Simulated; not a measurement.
**SiC (F-43m): O_C-V_Si, q = 0**

Wanted: the geometry of O_C-V_Si at charge 0 in SiC (F-43m), and the states that it brings. We take a cell of 216 host atoms with 1 site emptied and 1 O put on a site of the host.

Program: an electronic-structure code. Level of theory: plane-wave PAW DFT, r2SCAN; relaxation and single points of a defect supercell. Results are calculated unless marked as measured.

## Step 1: Starting point

The cell holds 215 atoms: 107 Si, 107 C and 1 O. Its edges and angles: a = 13.070 Å, b = 13.070 Å, c = 13.070 Å, α = 90.0°, β = 90.0°, γ = 90.0°. It derives from SiC (space group F-43m). Nearest the centre at fractional (0.542, 0.542, 0.625): O112 at 0.94 Å, Si208 at 2.37 Å, Si177 at 2.37 Å, Si130 at 2.37 Å, C109 at 2.37 Å, C117 at 2.37 Å, C118 at 2.37 Å, C132 at 3.22 Å.

Screening for the image-charge correction: ε∞ = 7.06, ε0 = 10.44, computed on the host (DFPT, PBEsol, on the r2SCAN cell), and a cell off the functional's own equilibrium shifts the ionic part.

The cell's shortest repeat is 13.1 Å.

The total moment is held at 2 μB.

## Step 2: Relaxation, r2SCAN

Random displacements of about 0.05 Å break the site symmetry at the start, so that the relaxation can reach a distorted minimum if there is one. Forces are taken at the zone centre alone. The moment is locked at 2 μB to get this spin state; other moments, where tried, are runs of their own.

q0_M2.relax_smeared/input.yaml reads:

```yaml
crystal:
  lattice:
    - [13.06968448, 0.0, 0.0]
    - [0.0, 0.0, -13.06968448]
    - [0.0, 13.06968448, 0.0]
  atoms:
    - { symbol: Si, position: [0.0, 0.0, 0.0] }
    - { symbol: Si, position: [0.0, 0.16666667, 0.16666667] }
[... 37 atom lines left out ...]
    - { symbol: C, position: [0.25, 0.58333333, 0.58333333] }
[... 6 atom lines left out ...]
    - { symbol: C, position: [0.25, 0.41666667, 0.75] }
[... 40 atom lines left out ...]
    - { symbol: C, position: [0.58333333, 0.25, 0.58333333] }
[... 5 atom lines left out ...]
    - { symbol: C, position: [0.41666667, 0.25, 0.75] }
[... 11 atom lines left out ...]
    - { symbol: Si, position: [0.33333333, 0.5, 0.5] }
    - { symbol: Si, position: [0.5, 0.33333333, 0.5] }
    - { symbol: Si, position: [0.5, 0.5, 0.33333333] }
    - { symbol: C, position: [0.41666667, 0.41666667, 0.58333333] }
    - { symbol: C, position: [0.41666667, 0.58333333, 0.41666667] }
    - { symbol: C, position: [0.58333333, 0.41666667, 0.41666667] }
    - { symbol: O, position: [0.58333333, 0.58333333, 0.58333333] }
    - { symbol: Si, position: [0.33333333, 0.33333333, 0.66666667] }
    - { symbol: Si, position: [0.33333333, 0.5, 0.83333333] }
    - { symbol: Si, position: [0.5, 0.33333333, 0.83333333] }
    - { symbol: C, position: [0.41666667, 0.41666667, 0.91666667] }
    - { symbol: C, position: [0.41666667, 0.58333333, 0.75] }
    - { symbol: C, position: [0.58333333, 0.41666667, 0.75] }
    - { symbol: C, position: [0.58333333, 0.58333333, 0.91666667] }
[... 8 atom lines left out ...]
    - { symbol: Si, position: [0.33333333, 0.66666667, 0.33333333] }
[... 1 atom line left out ...]
    - { symbol: Si, position: [0.5, 0.66666667, 0.5] }
[... 1 atom line left out ...]
    - { symbol: C, position: [0.41666667, 0.75, 0.58333333] }
[... 1 atom line left out ...]
    - { symbol: C, position: [0.58333333, 0.75, 0.41666667] }
    - { symbol: C, position: [0.58333333, 0.91666667, 0.58333333] }
    - { symbol: Si, position: [0.33333333, 0.66666667, 0.66666667] }
[... 1 atom line left out ...]
    - { symbol: Si, position: [0.5, 0.66666667, 0.83333333] }
    - { symbol: Si, position: [0.5, 0.83333333, 0.66666667] }
    - { symbol: C, position: [0.41666667, 0.75, 0.91666667] }
[... 1 atom line left out ...]
    - { symbol: C, position: [0.58333333, 0.75, 0.75] }
[... 34 atom lines left out ...]
    - { symbol: Si, position: [0.66666667, 0.5, 0.5] }
    - { symbol: Si, position: [0.83333333, 0.33333333, 0.5] }
[... 1 atom line left out ...]
    - { symbol: C, position: [0.75, 0.41666667, 0.58333333] }
    - { symbol: C, position: [0.75, 0.58333333, 0.41666667] }
[... 1 atom line left out ...]
    - { symbol: C, position: [0.91666667, 0.58333333, 0.58333333] }
    - { symbol: Si, position: [0.66666667, 0.33333333, 0.66666667] }
    - { symbol: Si, position: [0.66666667, 0.5, 0.83333333] }
[... 1 atom line left out ...]
    - { symbol: Si, position: [0.83333333, 0.5, 0.66666667] }
    - { symbol: C, position: [0.75, 0.41666667, 0.91666667] }
    - { symbol: C, position: [0.75, 0.58333333, 0.75] }
[... 10 atom lines left out ...]
    - { symbol: Si, position: [0.66666667, 0.66666667, 0.33333333] }
    - { symbol: Si, position: [0.66666667, 0.83333333, 0.5] }
    - { symbol: Si, position: [0.83333333, 0.66666667, 0.5] }
[... 1 atom line left out ...]
    - { symbol: C, position: [0.75, 0.75, 0.58333333] }
[... 3 atom lines left out ...]
    - { symbol: Si, position: [0.66666667, 0.66666667, 0.66666667] }
    - { symbol: Si, position: [0.66666667, 0.83333333, 0.83333333] }
    - { symbol: Si, position: [0.83333333, 0.66666667, 0.83333333] }
[... 4 atom lines left out ...]
    - { symbol: C, position: [0.91666667, 0.91666667, 0.91666667] }
  host:
    repeats: [3, 3, 3]
    atoms:
      - { symbol: Si, position: [0.0, 0.0, 0.0] }
      - { symbol: Si, position: [0.0, 0.5, 0.5] }
      # ... 6 more atoms of the perfect host
basis:
  ecutwfc: 500
  xc_grid: 2
hamiltonian:
  xc: r2scan
kpoints:
  mp_grid: { grid: [1, 1, 1] }
magnetization:
  spin_polarized: true
  initial_magnetization: 2
  spin_locking: { lock_magnetization: hard }
scf:
  occupations: { method: fermi_dirac, width: 0.01 }
  max_iter: 60
output:
  forces: true
  charged_corrections:
    epsilon: 7.06
    static_epsilon: 10.44
    defect_position: [0.541667, 0.541667, 0.625]
relax:
  f_tol: 0.01
  max_steps: 80
  random_displacement: { amplitude: 0.05, seed: 4947 }
checkpoint:
  write: "../q0_M2.relax_smeared.run"
  compress: false
  write_wavefunctions: true
  write_every: 100000
```

The run is started by

```sh
$ dft run input.yaml --threads 12 --pin off --max-ram 56524MiB --backend cuda --events-out ev --progress --plain --runs-dir out --max-vram 78GiB
```

Numbers of over 12 decimals in the logs are rounded to 6 here.

Output:

```text
[... repeated set-up lines and file paths are left out, and long positions are rounded to six places ...]
Warning: This run holds its total moment fixed (magnetization.spin_locking.lock_magnetization: hard) and mixes its density by anderson or broyden (scf.mixing.algorithm, typed or taken by auto). [...]
Engine: dft, aarch64-unknown-linux-gnu
Pseudopotentials: kind: paw
Pseudopotential: Si, paw, valence charge 4, recommended cutoff 500 eV (meta_gga), Si.paw
Pseudopotential: C, paw, valence charge 4, recommended cutoff 500 eV (meta_gga), C.paw
Pseudopotential: O, paw, valence charge 6, recommended cutoff 500 eV (meta_gga), O.paw
Functional definition: r2SCAN
  parameter k0 = 0.174
  parameter k1 = 0.065
  parameter a1 = 4.9479
  exchange = r2scan_x(k0 = k0, k1 = k1, a1 = a1)
  correlation = r2scan_c
[...]
Crystal: 215 atoms, lattice volume = 2232.520 Å³
Basis set: ecut = 500 eV, 56619 PW (Γ), exchange–correlation on 192×192×192 points (8 copies of the dense FFT grid, shifted against one another)
Bands: 647, of which v1, the nominal top of the filled ones, is band 431 counted from 1 (430 counted from 0)
Symmetry: 1 space group operations
k-points: 1
Non-local potential: Si, projectors of the file, l = 0: 2, l = 1: 2, l = 2: 2
Non-local potential: C, projectors of the file, l = 0: 2, l = 1: 2, l = 2: 1
Non-local potential: O, projectors of the file, l = 0: 2, l = 1: 2, l = 2: 1
PAW form: soft (Blöchl's): semilocal exchange-correlation on the pseudo side does not see the compensation charge
PAW frozen core: Si, regenerated for the run's functional (the file was generated under x = pbe(κ = 0.804, μ = 0.219515), c = pbe(β = 0.066725))
PAW frozen core: C, regenerated for the run's functional (the file was generated under x = pbe(κ = 0.804, μ = 0.219515), c = pbe(β = 0.066725))
PAW frozen core: O, regenerated for the run's functional (the file was generated under x = pbe(κ = 0.804, μ = 0.219515), c = pbe(β = 0.066725))
PAW one-centre angular grid: Si, 302 points (default); XC on 160 Gauss nodes
PAW one-centre angular grid: C, 302 points (default); XC on 239 of its mesh's 2573 points in the sphere
PAW one-centre angular grid: O, 302 points (default); XC on 160 Gauss nodes
Initial density: superposition of atomic densities (chi_scale 0.1, normalization cell, long waves kept (reshape's long-wave potential 0.48 eV rms))
Starting moments: Σ|m| = 2 μB on 215 of 215 sites
Initial wavefunctions: pseudopotential atomic-orbital guess
[...]
Functional: x = r2scan, c = r2scan; τ floored in thin density (d = 2e-4 eV/Å³)
SCF iter   1: F=—  HF=-96082.703517 eV  |F-HF|=—  |Δ(HF+E_count)|=         —  Δρ=7.60e-2 (↑7.55e-2 ↓7.60e-2)  dr2=6.98e2  dr2_τ=1.65e1  dr2_m=1.49e-1  M=2.000 μB ∫|m|=2.002 μB  β_m=1.20  ethr=3.10e-3  ⟨swp⟩=6.0  Hψ=5346  notcnv=0  defer=402
preconditioner: auto → Resta (q_TF=auto, 2.328 Å⁻¹)  ε∞=3.9  [insulator: Δε(μ)=0.045 eV  Ē_g=13.595 eV  σ=0.010 eV  W_gap=0.81  n_scr=460 (ndim 8)  ℏωp=23.1 eV  f_vac=0.000  D(μ)=17.45/eV (n_scr^D=80)  ε∞_Penn≈3.9]
spin=Collinear: Resta preconditioning applied to the charge; magnetization (m = ρ↑ − ρ↓) channel mixes plain (no charge-response kernel on spin).
SCF iter   2: F=—  HF=-95964.367459 eV  |F-HF|=—  |Δ(HF+E_count)|=    1.18e2  Δρ=4.33e-2 (↑4.33e-2 ↓4.33e-2)  dr2=2.02e2  dr2_τ=1.96e0  dr2_m=2.00e-1  M=2.000 μB ∫|m|=2.303 μB  β_m=1.20  ethr=3.10e-3  ⟨swp⟩=4.5  Hψ=3326  notcnv=0  defer=418  κ⁻¹=1.0e0(r=1)
[...]
SCF 1 converged in 14 iterations: F = -95928.523960 eV  dr2 = 4.81e-7
[...]
SCF 2 converged in 8 iterations: F = -95933.948799 eV  dr2 = 2.43e-5
[...]
SCF 3 converged in 8 iterations: F = -95935.950404 eV  dr2 = 2.47e-5
[...]
SCF 4 converged in 8 iterations: F = -95935.955280 eV  dr2 = 3.46e-7
[...]
SCF 5 converged in 8 iterations: F = -95935.956783 eV  dr2 = 7.34e-8
[...]
SCF 6 converged in 2 iterations: F = -95935.956783 eV  dr2 = 4.41e-8
[...]
SCF 7 converged in 2 iterations: F = -95935.956783 eV  dr2 = 2.15e-8
[...]
- { symbol: C, position: [0.915948, 0.250436, 0.583537] }
    - { symbol: Si, position: [0.666560, 0.000215, 0.666930] }
    - { symbol: Si, position: [0.666248, 0.166956, 0.833549] }
    - { symbol: Si, position: [0.833173, -0.000123, 0.833552] }
    - { symbol: Si, position: [0.833094, 0.166500, 0.666962] }
    - { symbol: C, position: [0.749814, 0.083108, 0.916738] }
    - { symbol: C, position: [0.750147, 0.249569, 0.749683] }
    - { symbol: C, position: [0.916528, 0.082914, 0.750099] }
    - { symbol: C, position: [0.916302, 0.249832, 0.916825] }
    - { symbol: Si, position: [0.666249, 0.333113, -0.000295] }
    - { symbol: Si, position: [0.666561, 0.499735, 0.166444] }
    - { symbol: Si, position: [0.833176, 0.333109, 0.166778] }
    - { symbol: Si, position: [0.833092, 0.499702, 0.000155] }
    - { symbol: C, position: [0.749822, 0.416714, 0.250367] }
    - { symbol: C, position: [0.749989, 0.583266, 0.083578] }
    - { symbol: C, position: [0.916528, 0.416563, 0.083737] }
    - { symbol: C, position: [0.916611, 0.583391, 0.250202] }
    - { symbol: Si, position: [0.666770, 0.333736, 0.334156] }
    - { symbol: Si, position: [0.668945, 0.500149, 0.497867] }
    - { symbol: Si, position: [0.832655, 0.333737, 0.500053] }
    - { symbol: Si, position: [0.833850, 0.499714, 0.332967] }
    - { symbol: C, position: [0.747755, 0.418913, 0.583749] }
    - { symbol: C, position: [0.750261, 0.583851, 0.416548] }
    - { symbol: C, position: [0.916451, 0.416707, 0.416988] }
    - { symbol: C, position: [0.916729, 0.583241, 0.583413] }
    - { symbol: Si, position: [0.664216, 0.333990, 0.667308] }
    - { symbol: Si, position: [0.664208, 0.499349, 0.832670] }
    - { symbol: Si, position: [0.832562, 0.333215, 0.833443] }
    - { symbol: Si, position: [0.833447, 0.499986, 0.666664] }
    - { symbol: C, position: [0.750146, 0.416977, 0.917088] }
    - { symbol: C, position: [0.747752, 0.582901, 0.747736] }
    - { symbol: C, position: [0.916106, 0.416683, 0.749972] }
    - { symbol: C, position: [0.915943, 0.583124, 0.916214] }
    - { symbol: Si, position: [0.666304, 0.666148, 8.997593884838328e-5] }
    - { symbol: Si, position: [0.666648, 0.833231, 0.166551] }
    - { symbol: Si, position: [0.833388, 0.666485, 0.166546] }
    - { symbol: Si, position: [0.833236, 0.833078, -1.2748604073220118e-5] }
    - { symbol: C, position: [0.750226, 0.750067, 0.249944] }
    - { symbol: C, position: [0.749961, 0.916426, 0.083354] }
    - { symbol: C, position: [0.916584, 0.749801, 0.083352] }
    - { symbol: C, position: [0.916721, 0.916561, 0.250095] }
    - { symbol: Si, position: [0.666987, 0.666832, 0.332311] }
    - { symbol: Si, position: [0.666981, 0.834352, 0.499828] }
    - { symbol: Si, position: [0.834498, 0.666824, 0.499830] }
    - { symbol: Si, position: [0.833545, 0.833384, 0.333273] }
    - { symbol: C, position: [0.750254, 0.750102, 0.582799] }
    - { symbol: C, position: [0.750226, 0.916714, 0.416592] }
    - { symbol: C, position: [0.916868, 0.750064, 0.416592] }
    - { symbol: C, position: [0.916608, 0.916448, 0.583271] }
    - { symbol: Si, position: [0.668941, 0.668781, 0.666507] }
    - { symbol: Si, position: [0.666762, 0.832494, 0.832918] }
    - { symbol: Si, position: [0.832646, 0.666602, 0.832913] }
    - { symbol: Si, position: [0.833842, 0.833684, 0.666945] }
    - { symbol: C, position: [0.749672, 0.749515, 0.916501] }
    - { symbol: C, position: [0.749821, 0.916288, 0.749947] }
    - { symbol: C, position: [0.916446, 0.749665, 0.749947] }
    - { symbol: C, position: [0.916501, 0.916343, 0.916744] }
```

It took 15 s on 1 × NVIDIA GB200 with 12 threads of Arm Neoverse V2, shared host; peak memory 3.5 GiB; 46 s of CPU time.

Relaxation path:

```
step  energy less that of the first step (eV)  largest force component (eV/Å)
   1                                   0.0000                          2.3877
   2                                  -5.4248                          1.2277
   3                                  -7.4264                          0.1243
   4                                  -7.4313                          0.0635
   5                                  -7.4328                          0.0096
   6                                  -7.4328                          0.0096
```

The atoms that moved most (Å, from the sites as typed, ahead of the random displacement, the mean shift of all atoms taken out):

```
atom      dx      dy      dz  length
O112   0.174  -0.174  -0.174   0.302
C117  -0.089   0.089  -0.069   0.143
C118   0.069   0.089   0.089   0.143
C109  -0.089  -0.069   0.089   0.143
C110   0.032   0.029   0.003   0.043
C189  -0.029  -0.032   0.003   0.043
C132   0.032   0.003   0.029   0.043
C142  -0.003  -0.032   0.029   0.043
```

The largest force component ends at 0.0096 eV/Å, within the tolerance of 0.01 eV/Å. The energy fell by 7.43 eV, counted from the randomly displaced start.

The atoms nearest to the centre after the run:

```
 atom  distance (Å)
 O112         1.242
Si130         2.411
Si208         2.413
Si177         2.413
 C109         2.513
 C117         2.513
 C118         2.515
 C132         3.178
 C110         3.178
 C142         3.180
 C111         3.180
 C189         3.181
 C180         3.181
Si136         3.197
Si106         3.197
Si138         3.199
```

(Continued in part 2 of 2.)

[Logs are printed without paths, hosts, clocks, repeated set-up lines and the standing remarks that a program may print on its own settings, such as how far it seeks lower states.]

[Hosts, paths, dates, database ids (printed as entryN), source tags and the programs' standing remarks are cut or masked in the printed files.]

[A defect's name tells the site on which it was built; relaxed atoms can leave that site.]

[For some hosts the program warned that the k-mesh of the response run may be too coarse for force constants and the static dielectric constant; such warnings are not shown here.]
